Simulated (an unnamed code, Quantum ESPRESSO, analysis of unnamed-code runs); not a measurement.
# Cost and accuracy of the highest mode of the displaced atoms of H_i in Al₂O₃ (R-3c)

How far must the settings be pushed before the highest mode of the displaced atoms of H_i (+1) in Al₂O₃ (R-3c) settles, and what does each step cost?

Plane-wave PAW DFT in the unnamed code at the zone centre of each supercell. After a relaxation a few atoms at the defect (those nearest to its light atom or its centre) are displaced, the others held, and the harmonic modes are solved. Times come from shared hosts of several kinds and count the displaced-atom runs alone. These are calculated values, not measurements.

The space group named is that of the starting entry; the relaxed host can have a higher one. Starting site of the defect: antibonding, by O. In the base set-up the atom that carries the highest mode (H) ends with O at 1.01, O at 1.72, Al at 2.05, Al at 2.13 and O at 2.17 Å as nearest neighbours. The structures are local minima reached from one kind of start; other sites or distortions can lie lower, and none is compared here.

### 1. Size of the cell

Images of the defect overlap, and the zone centre samples the host's bands coarsely; both fade as cells grow, though unevenly, since the sampling depends on the cell's shape. All at PBE, 420 eV.

```
host atoms (repeat)  highest modes (cm⁻¹)   highest lies on  atoms displaced  wall time × threads  note
         80 (9.6 Å)       3027, 1261, 912   H81, share 0.94                6             87 s × 4      
        120 (9.6 Å)       3016, 1262, 916  H121, share 0.94                6            5 min × 4
```

Between 80 and 120 atoms the highest mode of the displaced atoms moves by 12 cm⁻¹; two cells can't show whether it has settled.

### 2. Plane-wave cutoff

The host’s cell is kept, and all else is run anew at each cutoff; differences of energies settle sooner than total energies. 80 host atoms, PBE.

```
cutoff (eV)  highest modes (cm⁻¹)  highest lies on  atoms displaced  wall time × threads  note
        420       3027, 1261, 912  H81, share 0.94                6             87 s × 4      
        520       3029, 1262, 913  H81, share 0.94                6            2 min × 4      
        700       3027, 1262, 913  H81, share 0.94                6          2.1 min × 4
```

Against the cutoff it is within about 10 cm⁻¹ of the last value from 420 eV on. The lowest cutoff compared, 420 eV, is off by 0 cm⁻¹.

### 3. Functional

Each functional has its own host cell and relaxed structures. 80 host atoms. r2SCAN runs at 500 eV.

```
functional  highest modes (cm⁻¹)  highest lies on  atoms displaced  wall time × threads                                   note
       LDA       2769, 1319, 961  H81, share 0.94                6             43 s × 4                                       
       PBE       3027, 1261, 912  H81, share 0.94                6             87 s × 4                                       
    r2SCAN       3183, 1292, 933  H81, share 0.94                6          3.1 min × 4  grid coarser than the program advises
```

The functionals span 414 cm⁻¹, from LDA (2769) to r2SCAN (3183).

### 4. Another program

The same cell of 80 host atoms and the same functional (PBE) in Quantum ESPRESSO 7.5, with its own relaxed host cell, other potentials and other cutoffs, and force constants from separate displaced runs.

```
                  program, potentials  highest modes (cm⁻¹)  highest lies on  atoms displaced  wall time × threads  note
                     unnamed, own PAW       3027, 1261, 912  H81, share 0.94                6             87 s × 4
Quantum ESPRESSO, GBRV 1.5 PBE, 45 Ry       3044, 1260, 923  H81, share 0.94                4                    –
```

The other program lies 17 cm⁻¹ from the unnamed code; potentials, lattice constants, where each relaxation ended and which atoms were displaced all go into that.

### 5. Number of displaced atoms

A local mode needs only the atoms that take part in it. 80 host atoms, PBE.

```
asked for  highest modes (cm⁻¹)  highest lies on  atoms displaced  wall time × threads  note
        1       2938, 1241, 852  H81, share 1.00                1            9.8 s × 4      
        2       3026, 1245, 894  H81, share 0.94                2             18 s × 4      
        4       3027, 1255, 907  H81, share 0.94                4             34 s × 4      
        6       3027, 1261, 912  H81, share 0.94                6             87 s × 4      
        8       3027, 1262, 918  H81, share 0.94                8             66 s × 4      
       14       3028, 1264, 929  H81, share 0.94               14          1.9 min × 4
```

Against the number of displaced atoms the highest mode is within about 10 cm⁻¹ of the last value from 2 atoms on. The lower modes can settle later.

### 6. Outcome

| Item | Value |
| --- | --- |
| spread over the cutoffs | 2 cm⁻¹ |
| spread over these functionals | 414 cm⁻¹ |
| largest distance of the other program from the unnamed code | 17 cm⁻¹ |

In words: Among the rows shown, the highest mode of the displaced atoms spans, largest first: the local or semilocal functional (414 cm⁻¹), the number of displaced atoms (90 cm⁻¹), program and potentials (17 cm⁻¹), the cell (size and shape) (12 cm⁻¹) and the cutoff (2 cm⁻¹). Each range rests on a few rows, one of which can set it, so near ranges are not ranked by this. Harmonic modes with the far atoms held. The modes aren't set against the host's spectrum here; a mode inside it is discrete only because the far atoms are held. 3 more set-ups of this series ran and are not shown (cell of 180 atoms, cutoff 280, cutoff 340): failed, did not pass the tests of state used here, repeated a row, stood alone in its kind, or finished and is held back. With them the ranges can be wider and the order can change.

Wall times in the study that this comes from, which may hold more runs than are used here, on shared hosts:

| program | run | level | formula | atoms | charge | k-mesh | cutoff | hardware | runs | wall time |
| --- | --- | --- | --- | --- | --- | --- | --- | --- | --- | --- |
| unnamed code | DFPT phonons | PBE | Al2O3 | 10 | 0 | 6×6×6 | 420 eV | 4 threads of AMD EPYC 9R45 (Zen 5) | 1 | 26 s |
| unnamed code | SCF | PBE | Al2O3 | 10 to 80 | 0 | 1×1×1 to 7×7×7 | 420 eV | 4 threads of AMD EPYC 9R45 (Zen 5) | 2 | 0.51 to 1.2 s each |
| unnamed code | relaxation of atoms | PBE | Al2O3; Al32HO48 | 10 to 81 | 0 to +1 | 1×1×1 to 2×2×2 | 420 eV | 4 threads of AMD EPYC 9R45 (Zen 5) | 4 | 0.55 to 20 s each |
| unnamed code | write-host-input (post-processing) | PBE | Al2O3 | 10 | 0 | – | – | 4 threads of AMD EPYC 9R45 (Zen 5) | 2 | 0.11 to 0.12 s each |
| unnamed code | SCF, from a saved state | PBE | Al32HO48 | 81 | +1 | 1×1×1 | 420 eV | 4 threads of AMD EPYC 9R45 (Zen 5) | 1 | 1.6 s |
| unnamed code | SCF, from a saved state | PBE, spin-polarised | Al32HO48 | 81 | 0 | 1×1×1 | 420 eV | 4 threads of AMD EPYC 9R45 (Zen 5) | 1 | 4.8 s |
| unnamed code | SCF and bands | PBE | Al2O3 | 10 | 0 | 2×2×2 | 420 eV | 4 threads of AMD EPYC 9R45 (Zen 5) | 1 | 0.9 s |
| unnamed code | place-levels (post-processing) | PBE | Al32HO48 | 81 | 0 | – | – | 4 threads of AMD EPYC 9R45 (Zen 5) | 1 | 0.11 s |
| unnamed code | phonons of some atoms, from a saved state | PBE | Al32HO48 | 81 | +1 | 1×1×1 | 420 eV | 4 threads of AMD EPYC 9R45 (Zen 5) | 5 | 9.8 s to 1.9 min each |
| unnamed code | cell relaxation | PBE | Al2O3 | 10 | 0 | 7×7×7 | 420 eV | 8 threads of Arm Neoverse V2 | 1 | 3.2 s |
| unnamed code | relaxation of atoms | PBE | Al32HO48; Al2O3 | 10 to 81 | 0 to +1 | 1×1×1 to 2×2×2 | 420 eV to 520 eV | 4 threads of Intel Xeon Platinum 8488C (Sapphire Rapids) | 6 | 0.92 to 44 s each |
| unnamed code | SCF, from a saved state | PBE | Al32HO48 | 81 | +1 | 1×1×1 | 420 eV to 520 eV | 4 threads of Intel Xeon Platinum 8488C (Sapphire Rapids) | 2 | 2.9 to 3.8 s each |
| unnamed code | SCF, from a saved state | PBE, spin-polarised | Al32HO48 | 81 | 0 | 1×1×1 | 420 eV to 520 eV | 4 threads of Intel Xeon Platinum 8488C (Sapphire Rapids) | 2 | 8.8 to 12 s each |
| unnamed code | SCF and bands | PBE | Al2O3 | 10 | 0 | 2×2×2 | 420 eV to 520 eV | 4 threads of Intel Xeon Platinum 8488C (Sapphire Rapids) | 2 | 1.8 to 2.6 s each |
| unnamed code | place-levels (post-processing) | PBE | Al32HO48 | 81 | 0 | – | – | 4 threads of Intel Xeon Platinum 8488C (Sapphire Rapids) | 2 | 0.13 to 0.14 s each |
| unnamed code | phonons of some atoms, from a saved state | PBE | Al32HO48 | 81 | +1 | 1×1×1 | 420 eV to 520 eV | 4 threads of Intel Xeon Platinum 8488C (Sapphire Rapids) | 2 | 87 s to 2 min each |
| unnamed code | SCF | PBE | Al2O3 | 10 to 80 | 0 | 1×1×1 to 7×7×7 | 700 eV | 4 threads of Intel Xeon 6975P-C (Granite Rapids) | 2 | 1.4 to 3.1 s each |
| unnamed code | relaxation of atoms | PBE | Al2O3; Al32HO48 | 10 to 81 | 0 to +1 | 1×1×1 to 2×2×2 | 700 eV | 4 threads of Intel Xeon 6975P-C (Granite Rapids) | 4 | 1 to 48 s each |
| unnamed code | write-host-input (post-processing) | PBE | Al2O3 | 10 | 0 | – | – | 4 threads of Intel Xeon 6975P-C (Granite Rapids) | 2 | 0.14 to 0.15 s each |
| unnamed code | SCF, from a saved state | PBE | Al32HO48 | 81 | +1 | 1×1×1 | 700 eV | 4 threads of Intel Xeon 6975P-C (Granite Rapids) | 1 | 4.3 s |
| unnamed code | SCF, from a saved state | PBE, spin-polarised | Al32HO48 | 81 | 0 | 1×1×1 | 700 eV | 4 threads of Intel Xeon 6975P-C (Granite Rapids) | 1 | 14 s |
| unnamed code | SCF and bands | PBE | Al2O3 | 10 | 0 | 2×2×2 | 700 eV | 4 threads of Intel Xeon 6975P-C (Granite Rapids) | 1 | 2.4 s |
| unnamed code | place-levels (post-processing) | PBE | Al32HO48 | 81 | 0 | – | – | 4 threads of Intel Xeon 6975P-C (Granite Rapids) | 1 | 0.1 s |
| unnamed code | phonons of some atoms, from a saved state | PBE | Al32HO48 | 81 | +1 | 1×1×1 | 700 eV | 4 threads of Intel Xeon 6975P-C (Granite Rapids) | 1 | 2.1 min |
| unnamed code | SCF | PBE | Al2O3 | 10 to 80 | 0 | 1×1×1 to 7×7×7 | 520 eV | 4 threads of Intel Xeon Platinum 8488C (Sapphire Rapids) | 2 | 1.3 to 3.1 s each |
| unnamed code | write-host-input (post-processing) | PBE | Al2O3 | 10 | 0 | – | – | 4 threads of Intel Xeon Platinum 8488C (Sapphire Rapids) | 1 | 0.2 s |
| unnamed code | cell relaxation | r2SCAN | Al2O3 | 10 | 0 | 7×7×7 | 500 eV | 4 threads of AMD EPYC 7R13 (Zen 3) | 1 | 13 s |
| unnamed code | SCF | r2SCAN | Al2O3 | 10 to 80 | 0 | 1×1×1 to 7×7×7 | 500 eV | 4 threads of AMD EPYC 7R13 (Zen 3) | 3 | 2.5 to 10 s each |
| unnamed code | relaxation of atoms | r2SCAN | Al2O3; Al32HO48 | various | 0 to +1 | 1×1×1 | 500 eV | 4 threads of AMD EPYC 7R13 (Zen 3) | 4 | 12 to 79 s each |
| unnamed code | SCF, from a saved state | r2SCAN | Al32HO48 | 81 | +1 | 1×1×1 | 500 eV | 4 threads of AMD EPYC 7R13 (Zen 3) | 1 | 5.3 s |
| unnamed code | SCF, from a saved state | r2SCAN, spin-polarised | Al32HO48 | 81 | 0 | 1×1×1 | 500 eV | 4 threads of AMD EPYC 7R13 (Zen 3) | 1 | 20 s |
| unnamed code | write-host-input (post-processing) | r2SCAN | Al2O3 | 10 | 0 | – | – | 4 threads of AMD EPYC 7R13 (Zen 3) | 1 | 0.33 s |
| unnamed code | SCF and bands | r2SCAN | Al2O3 | 10 | 0 | 7×7×7 | 500 eV | 4 threads of AMD EPYC 7R13 (Zen 3) | 1 | 5.6 s |
| unnamed code | place-levels (post-processing) | r2SCAN | Al32HO48 | 81 | 0 | – | – | 4 threads of AMD EPYC 7R13 (Zen 3) | 1 | 0.16 s |
| unnamed code | DFPT phonons | PBEsol | Al2O3 | 10 | 0 | 6×6×6 | 420 eV | 4 threads of AMD EPYC 7R13 (Zen 3) | 1 | 56 s |
| unnamed code | phonons of some atoms, from a saved state | r2SCAN | Al32HO48 | 81 | +1 | 1×1×1 | 500 eV | 4 threads of AMD EPYC 7R13 (Zen 3) | 1 | 3.1 min |
| unnamed code | DFPT phonons | PBEsol | Al2O3 | 10 | 0 | 6×6×6 | 420 eV | 8 threads of Arm Neoverse V2 | 1 | 83 s |
| unnamed code | cell relaxation | LDA | Al2O3 | 10 | 0 | 7×7×7 | 420 eV | 4 threads of AMD EPYC 9R45 (Zen 5) | 1 | 3.8 s |
| unnamed code | SCF | LDA | Al2O3; Al32HO48 | 10 to 81 | 0 to +1 | 1×1×1 to 7×7×7 | 420 eV | 4 threads of AMD EPYC 9R45 (Zen 5) | 3 | 0.47 to 2.8 s each |
| unnamed code | relaxation of atoms | LDA | Al2O3; Al32HO48 | 10 to 81 | 0 to +1 | 1×1×1 to 2×2×2 | 420 eV | 4 threads of AMD EPYC 9R45 (Zen 5) | 4 | 0.52 to 17 s each |
| unnamed code | write-host-input (post-processing) | LDA | Al2O3 | 10 | 0 | – | – | 4 threads of AMD EPYC 9R45 (Zen 5) | 2 | 0.17 to 0.19 s each |
| unnamed code | SCF | LDA, spin-polarised | Al32HO48 | 81 | 0 | 1×1×1 | 420 eV | 4 threads of AMD EPYC 9R45 (Zen 5) | 1 | 4.8 s |
| unnamed code | SCF and bands | LDA | Al2O3 | 10 | 0 | 2×2×2 | 420 eV | 4 threads of AMD EPYC 9R45 (Zen 5) | 1 | 0.75 s |
| unnamed code | place-levels (post-processing) | LDA | Al32HO48 | 81 | 0 | – | – | 4 threads of AMD EPYC 9R45 (Zen 5) | 1 | 0.1 s |
| unnamed code | DFPT phonons | LDA | Al2O3 | 10 | 0 | 6×6×6 | 420 eV | 4 threads of AMD EPYC 9R45 (Zen 5) | 1 | 26 s |
| unnamed code | phonons of some atoms, from a saved state | LDA | Al32HO48 | 81 | +1 | 1×1×1 | 420 eV | 4 threads of AMD EPYC 9R45 (Zen 5) | 1 | 43 s |
| unnamed code | SCF | PBE | Al2O3 | 10 to 120 | 0 | 1×1×1 to 7×7×7 | 420 eV | 4 threads of Intel Xeon Platinum 8259CL at 2.50GHz (Skylake/Cascade Lake) | 3 | 1.4 to 6.5 s each |
| unnamed code | relaxation of atoms | PBE | Al2O3; Al48HO72 | 30 to 121 | 0 to +1 | 1×1×1 to 2×2×1 | 420 eV | 4 threads of Intel Xeon Platinum 8259CL at 2.50GHz (Skylake/Cascade Lake) | 4 | 2.2 s to 1.8 min each |
| unnamed code | write-host-input (post-processing) | PBE | Al2O3 | 10 | 0 | – | – | 4 threads of Intel Xeon Platinum 8259CL at 2.50GHz (Skylake/Cascade Lake) | 2 | 0.32 to 0.35 s each |
| unnamed code | SCF, from a saved state | PBE | Al48HO72 | 121 | +1 | 1×1×1 | 420 eV | 4 threads of Intel Xeon Platinum 8259CL at 2.50GHz (Skylake/Cascade Lake) | 1 | 9.1 s |
| unnamed code | SCF, from a saved state | PBE, spin-polarised | Al48HO72 | 121 | 0 | 1×1×1 | 420 eV | 4 threads of Intel Xeon Platinum 8259CL at 2.50GHz (Skylake/Cascade Lake) | 1 | 27 s |
| unnamed code | SCF and bands | PBE | Al2O3 | 10 | 0 | 7×7×7 | 420 eV | 4 threads of Intel Xeon Platinum 8259CL at 2.50GHz (Skylake/Cascade Lake) | 1 | 4.4 s |
| unnamed code | place-levels (post-processing) | PBE | Al48HO72 | 121 | 0 | – | – | 4 threads of Intel Xeon Platinum 8259CL at 2.50GHz (Skylake/Cascade Lake) | 1 | 0.29 s |
| unnamed code | phonons of some atoms, from a saved state | PBE | Al48HO72 | 121 | +1 | 1×1×1 | 420 eV | 4 threads of Intel Xeon Platinum 8259CL at 2.50GHz (Skylake/Cascade Lake) | 1 | 5 min |

Each time is that of one step. Some steps read the files of earlier runs, which need not all be listed here.

[Logs are printed without paths, hosts, clocks, repeated set-up lines and the standing remarks that a program may print on its own settings, such as how far it seeks lower states.]

[Hosts, paths, dates, database ids (printed as entryN), source tags and the programs' standing remarks are cut or masked in the printed files.]
